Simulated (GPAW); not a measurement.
**Cost against accuracy in the optics of KNbF3 (model structure)**

How far do the settings move the optical read-outs of KNbF3 (model structure)? The structure is a model built here, which may or may not match a known phase. It was built so: All Na replaced by K and V replaced by Nb in the Pm-3m structure of NaVF3. The cell given below was relaxed beforehand with the unnamed code.

Method: DFT, PBE, plane-wave PAW (GPAW data sets), scalar-relativistic, RPA, optical limit, in GPAW 26.7.0.

Most raw output is cut from this account.

## Step 1: The structure

It takes space group Pm-3m (No. 221, cubic). Conventional cell: a = 4.338 Å, b = 4.338 Å, c = 4.338 Å, α = 90.00°, β = 90.00°, γ = 90.00°. Nearest to Nb lie 6 F at 2.17 Å. Nearest to K lie 12 F at 3.07 Å. Nearest to F lie 2 Nb at 2.17 Å and 4 K at 3.07 Å. All Na replaced by K and V replaced by Nb in the Pm-3m structure of NaVF3. Farther neighbours and most contacts between anions are not listed.

Structure file:

```cif
data_structure
_symmetry_space_group_name_H-M 'P 1'
_symmetry_Int_Tables_number 1
_cell_length_a 4.3381
_cell_length_b 4.3381
_cell_length_c 4.3381
_cell_angle_alpha 90.000
_cell_angle_beta 90.000
_cell_angle_gamma 90.000
_cell_volume 81.64
loop_
_atom_site_label
_atom_site_type_symbol
_atom_site_fract_x
_atom_site_fract_y
_atom_site_fract_z
_atom_site_occupancy
Nb1 Nb 0.50000 0.50000 0.50000 1
K2 K 0.00000 0.00000 0.00000 1
F3 F 0.50000 0.50000 0.00000 1
F4 F 0.50000 0.00000 0.50000 1
F5 F 0.00000 0.50000 0.50000 1
```

## Step 2: Bands for the response

At the fixed density, many empty bands are solved on the mesh of the response, since the spectrum sums over them.

This step: DFT, PBE, plane-wave PAW (GPAW data sets), scalar-relativistic, bands at fixed density (GPAW 26.7.0).

Contents of nscf.py:

```python
from ase.dft.bandgap import bandgap
from gpaw import GPAW, FermiDirac

calc = GPAW('gs.gpw').fixed_density(kpts={'size': (8, 8, 8), 'gamma': True}, nbands=47, convergence={'bands': 41},
                                    occupations=FermiDirac(0.05), txt='nscf.txt')
print('gap (eV)', bandgap(calc, output=None)[0])
print('direct gap (eV)', bandgap(calc, direct=True, output=None)[0])
calc.write('full.gpw', mode='all')
```

Command:

```sh
> OMP_NUM_THREADS=1 python nscf.py
```

Wall time 56 s (1 thread of Arm Neoverse V2, shared host); peak memory 0.24 GiB.

## Step 3: Dielectric function, RPA

Local fields let the induced charge screen the field inside the cell, which as a rule lowers ε, most along directions where the density is uneven.

This step: DFT, PBE, plane-wave PAW (GPAW data sets), scalar-relativistic, RPA, optical limit (GPAW 26.7.0).

Contents of df.py:

```python
from gpaw.response.df import DielectricFunction

df = DielectricFunction('full.gpw', frequencies={'type': 'nonlinear', 'domega0': 0.03, 'omega2': 8},
                        ecut=50,
                        eta=0.2,
                        nbands=41,
                        rate=0.05,
                        txt='df.txt')
for direction in ['x']:
    df.get_dielectric_function(xc='RPA', direction=direction, filename=f'df_{direction}.csv')
```

Command:

```sh
> OMP_NUM_THREADS=1 python df.py
```

Wall time 14 s (1 thread); peak memory 0.44 GiB.

This step gave:

| Property | Result |
| --- | --- |
| centre of weight of the strongest loss peak in the window | 2.692 eV |

Sum at mesh points, not converged in k. Table of Im ε, E ∥ x by photon energy; read off at these points:

| photon energy (eV) | Im ε, E ∥ x |
| --- | --- |
| 0.50 | 15.9 |
| 1.00 | 2.30 |
| 1.50 | 0.965 |
| 2.00 | 0.439 |
| 2.50 | 0.229 |
| 3.00 | 0.152 |
| 3.50 | 0.181 |
| 4.00 | 0.272 |
| 4.50 | 0.365 |
| 5.00 | 0.946 |
| 5.37 | 1.22 |
| 5.50 | 1.19 |
| 6.00 | 0.558 |
| 6.50 | 0.255 |
| 7.00 | 0.307 |
| 7.50 | 0.586 |
| 7.91 | 1.39 |
| 8.00 | 1.35 |
| 8.50 | 1.15 |
| 9.00 | 1.82 |
| 9.50 | 2.17 |
| 10.00 | 2.72 |
| 10.24 | 2.92 |
| 10.50 | 2.26 |
| 11.00 | 1.48 |
| 11.50 | 1.78 |
| 12.00 | 1.18 |
| 12.50 | 1.00 |
| 13.00 | 0.914 |
| 13.50 | 0.785 |
| 14.00 | 0.843 |
| 14.50 | 0.837 |
| 15.00 | 0.853 |
| 15.50 | 0.654 |

The most distinct maxima of the Im ε, E ∥ x lie at 5.37 and 10.24 eV, the highest at 10.2 eV. 

## Step 4: Tetrahedron sum

Another way to do the sum over the zone.

Changes to df.py since step 3:

```diff
@@ -6,2 +6,3 @@
                         nbands=41,
+                        integrationmode='tetrahedron integration',
                         rate=0.05,
```

Command:

```sh
> OMP_NUM_THREADS=1 python df.py
```

It took 16 s on 1 thread; peak memory 0.45 GiB.

This step gave:

| Property | Result |
| --- | --- |
| centre of weight of the strongest loss peak in the window | 4.084 eV |

The tetrahedron sum gives smoother curves; where it departs from the point sum, at least one of the two isn't converged on this mesh.

The runs together. The Im ε by photon energy; read off at these points:

| photon energy (eV) | base run | tetrahedron sum |
| --- | --- | --- |
| 0.50 | 15.9 | 102 |
| 1.00 | 2.30 | 13.6 |
| 1.50 | 0.965 | 4.26 |
| 2.00 | 0.439 | 1.82 |
| 2.50 | 0.229 | 0.947 |
| 3.00 | 0.152 | 0.570 |
| 3.50 | 0.181 | 0.447 |
| 4.00 | 0.272 | 0.446 |
| 4.50 | 0.365 | 0.521 |
| 5.00 | 0.946 | 1.03 |
| 5.37 | 1.22 | 1.29 |
| 5.50 | 1.19 | 1.26 |
| 6.00 | 0.558 | 0.592 |
| 6.50 | 0.255 | 0.314 |
| 7.00 | 0.307 | 0.336 |
| 7.50 | 0.586 | 0.667 |
| 7.91 | 1.39 | 1.37 |
| 8.00 | 1.35 | 1.30 |
| 8.50 | 1.15 | 1.16 |
| 9.00 | 1.82 | 1.81 |
| 9.50 | 2.17 | 2.09 |
| 10.00 | 2.72 | 2.82 |
| 10.24 | 2.92 | 2.68 |
| 10.50 | 2.26 | 2.32 |
| 11.00 | 1.48 | 1.69 |
| 11.50 | 1.78 | 1.66 |
| 12.00 | 1.18 | 1.26 |
| 12.50 | 1.00 | 1.06 |
| 13.00 | 0.914 | 0.893 |
| 13.50 | 0.785 | 0.830 |
| 14.00 | 0.843 | 0.878 |
| 14.50 | 0.837 | 0.845 |
| 15.00 | 0.853 | 0.843 |
| 15.50 | 0.654 | 0.691 |

The centre of weight of the strongest loss peak goes from 2.69 to 4.08 eV, at about the same cost with the bands' step included (this step alone took 16 s, against 14 s).

## Step 5: Local-field cutoff, 20 eV

The size of the dielectric matrix is changed.

Contents of df.py:

```python
from gpaw.response.df import DielectricFunction

df = DielectricFunction('full.gpw', frequencies={'type': 'nonlinear', 'domega0': 0.03, 'omega2': 8},
                        ecut=20,
                        eta=0.2,
                        nbands=41,
                        rate=0.05,
                        txt='df.txt')
for direction in ['x']:
    df.get_dielectric_function(xc='RPA', direction=direction, filename=f'df_{direction}.csv')
```

Command:

```sh
> OMP_NUM_THREADS=1 python df.py
```

Elapsed: 12 s, on 1 thread; peak memory 0.28 GiB.

This step gave:

| Item | Value |
| --- | --- |
| centre of weight of the strongest loss peak in the window | 2.654 eV |

The local-field cutoff is low, so local fields may not be converged.

The runs together. Im ε against photon energy; read off at these points:

| photon energy (eV) | base run | local-field cutoff, 20 eV |
| --- | --- | --- |
| 0.50 | 15.9 | 15.9 |
| 1.00 | 2.30 | 2.31 |
| 1.50 | 0.965 | 0.970 |
| 2.00 | 0.439 | 0.445 |
| 2.50 | 0.229 | 0.233 |
| 3.00 | 0.152 | 0.154 |
| 3.50 | 0.181 | 0.186 |
| 4.00 | 0.272 | 0.285 |
| 4.50 | 0.365 | 0.384 |
| 5.00 | 0.946 | 1.00 |
| 5.37 | 1.22 | 1.27 |
| 5.50 | 1.19 | 1.23 |
| 6.00 | 0.558 | 0.562 |
| 6.50 | 0.255 | 0.265 |
| 7.00 | 0.307 | 0.325 |
| 7.50 | 0.586 | 0.641 |
| 7.91 | 1.39 | 1.49 |
| 8.00 | 1.35 | 1.44 |
| 8.50 | 1.15 | 1.23 |
| 9.00 | 1.82 | 1.94 |
| 9.50 | 2.17 | 2.29 |
| 10.00 | 2.72 | 2.85 |
| 10.24 | 2.92 | 3.03 |
| 10.50 | 2.26 | 2.34 |
| 11.00 | 1.48 | 1.56 |
| 11.50 | 1.78 | 1.91 |
| 12.00 | 1.18 | 1.26 |
| 12.50 | 1.00 | 1.08 |
| 13.00 | 0.914 | 0.990 |
| 13.50 | 0.785 | 0.846 |
| 14.00 | 0.843 | 0.894 |
| 14.50 | 0.837 | 0.880 |
| 15.00 | 0.853 | 0.911 |
| 15.50 | 0.654 | 0.717 |

The centre of weight of the strongest loss peak goes from 2.69 to 2.65 eV, at about the same cost with the bands' step included (this step alone took 12 s, against 14 s).

## Step 6: One more variant

In this try the input is made faulty on purpose, to show what that does.

Changes to df.py since step 5:

```diff
@@ -3,4 +3,4 @@
 df = DielectricFunction('full.gpw', frequencies={'type': 'nonlinear', 'domega0': 0.03, 'omega2': 8},
-                        ecut=20,
-                        eta=0.2,
+                        ecut=50,
+                        eta=2.0,
                         nbands=41,
```

Command:

```sh
> OMP_NUM_THREADS=1 python df.py
```

It took 14 s on 1 thread; peak memory 0.44 GiB.

The run finished. A setting was moved off its sound value on purpose, so it serves as a test and not as the result.

The fault put into the input: a broadening of electronvolts.

The base run's input doesn't have this fault.

The centre of weight of the strongest loss peak goes from 2.69 to 2.64 eV, at about the same cost with the bands' step included (this step alone took 14 s, against 14 s). The lines are 2 eV wide here and 0.2 eV there, which moves peaks by itself.

The runs together. The Im ε by photon energy; read off at these points:

| photon energy (eV) | sound run | this run |
| --- | --- | --- |
| 0.50 | 15.9 | 12.1 |
| 1.00 | 2.30 | 1.85 |
| 1.50 | 0.965 | 0.827 |
| 2.00 | 0.439 | 0.561 |
| 2.50 | 0.229 | 0.458 |
| 3.00 | 0.152 | 0.422 |
| 3.50 | 0.181 | 0.426 |
| 4.00 | 0.272 | 0.456 |
| 4.50 | 0.365 | 0.503 |
| 5.00 | 0.946 | 0.555 |
| 5.37 | 1.22 | 0.590 |
| 5.50 | 1.19 | 0.602 |
| 6.00 | 0.558 | 0.643 |
| 6.50 | 0.255 | 0.690 |
| 7.00 | 0.307 | 0.757 |
| 7.50 | 0.586 | 0.848 |
| 7.91 | 1.39 | 0.936 |
| 8.00 | 1.35 | 0.956 |
| 8.50 | 1.15 | 1.07 |
| 9.00 | 1.82 | 1.17 |
| 9.50 | 2.17 | 1.25 |
| 10.00 | 2.72 | 1.29 |
| 10.24 | 2.92 | 1.29 |
| 10.50 | 2.26 | 1.28 |
| 11.00 | 1.48 | 1.24 |
| 11.50 | 1.78 | 1.17 |
| 12.00 | 1.18 | 1.10 |
| 12.50 | 1.00 | 1.02 |
| 13.00 | 0.914 | 0.953 |
| 13.50 | 0.785 | 0.896 |
| 14.00 | 0.843 | 0.850 |
| 14.50 | 0.837 | 0.811 |
| 15.00 | 0.853 | 0.777 |
| 15.50 | 0.654 | 0.748 |

## Step 7: Fewer bands

Transitions reach only as high as the empty bands summed, and the bands left out also lower the static response.

Changes to df.py since step 6:

```diff
@@ -4,4 +4,4 @@
                         ecut=50,
-                        eta=2.0,
-                        nbands=41,
+                        eta=0.2,
+                        nbands=28,
                         rate=0.05,
```

Command:

```sh
> OMP_NUM_THREADS=1 python df.py
```

Elapsed: 8.8 s, on 1 thread; peak memory 0.43 GiB.

The runs together. Table of Im ε by photon energy; read off at these points:

| photon energy (eV) | base run | fewer bands |
| --- | --- | --- |
| 0.50 | 15.9 | 15.9 |
| 1.00 | 2.30 | 2.31 |
| 1.50 | 0.965 | 0.968 |
| 2.00 | 0.439 | 0.444 |
| 2.50 | 0.229 | 0.227 |
| 3.00 | 0.152 | 0.134 |
| 3.50 | 0.181 | 0.153 |
| 4.00 | 0.272 | 0.233 |
| 4.50 | 0.365 | 0.0942 |
| 5.00 | 0.946 | 0.0545 |
| 5.37 | 1.22 | - |
| 5.50 | 1.19 | - |
| 6.00 | 0.558 | - |
| 6.50 | 0.255 | - |
| 7.00 | 0.307 | - |
| 7.50 | 0.586 | - |
| 7.91 | 1.39 | - |
| 8.00 | 1.35 | - |
| 8.50 | 1.15 | - |
| 9.00 | 1.82 | - |
| 9.50 | 2.17 | - |
| 10.00 | 2.72 | - |
| 10.24 | 2.92 | - |
| 10.50 | 2.26 | - |
| 11.00 | 1.48 | - |
| 11.50 | 1.78 | - |
| 12.00 | 1.18 | - |
| 12.50 | 1.00 | - |
| 13.00 | 0.914 | - |
| 13.50 | 0.785 | - |
| 14.00 | 0.843 | - |
| 14.50 | 0.837 | - |
| 15.00 | 0.853 | - |
| 15.50 | 0.654 | - |

## Step 8: Outcome

* centre of weight of the strongest loss peak in the window, first axis: 2.69 eV

What this shows: The centre of weight of the loss peak, missteps apart, moves most in “tetrahedron sum” (+52 %) and “local-field cutoff, 20 eV” (-1 %). The carriers' damping of 0.05 eV is typed, not computed; it shapes the response at the lowest energies. The run has no spin polarisation; magnetic order or correlation, untested here, could change the spectrum. The curves end at 16 eV, about where the summed bands run out. In this version of GPAW the matrix elements of the optical limit are incomplete, which can lower ε − 1 by up to a tenth where first-row anions or d states rule, and shift it by more in d metals. GPAW's carrier term has the form −ωp²/(ω + i·rate)², which damps like twice the rate and fails at low energy, so the curves leave the lowest energies out. In the base run the sum runs over mesh points 0.18 Å⁻¹ apart with no interpolation, so peaks are partly noise of the mesh, and the Drude plasma energy, a sum over the Fermi surface, isn't converged.

[Machine, clock and banner lines and Python warnings are left out of the logs.]

[Logs are printed without paths, hosts, clocks, repeated set-up lines and the standing remarks that a program may print on its own settings, such as how far it seeks lower states.]

[Hosts, paths, dates, database ids (printed as entryN), source tags and the programs' standing remarks are cut or masked in the printed files.]
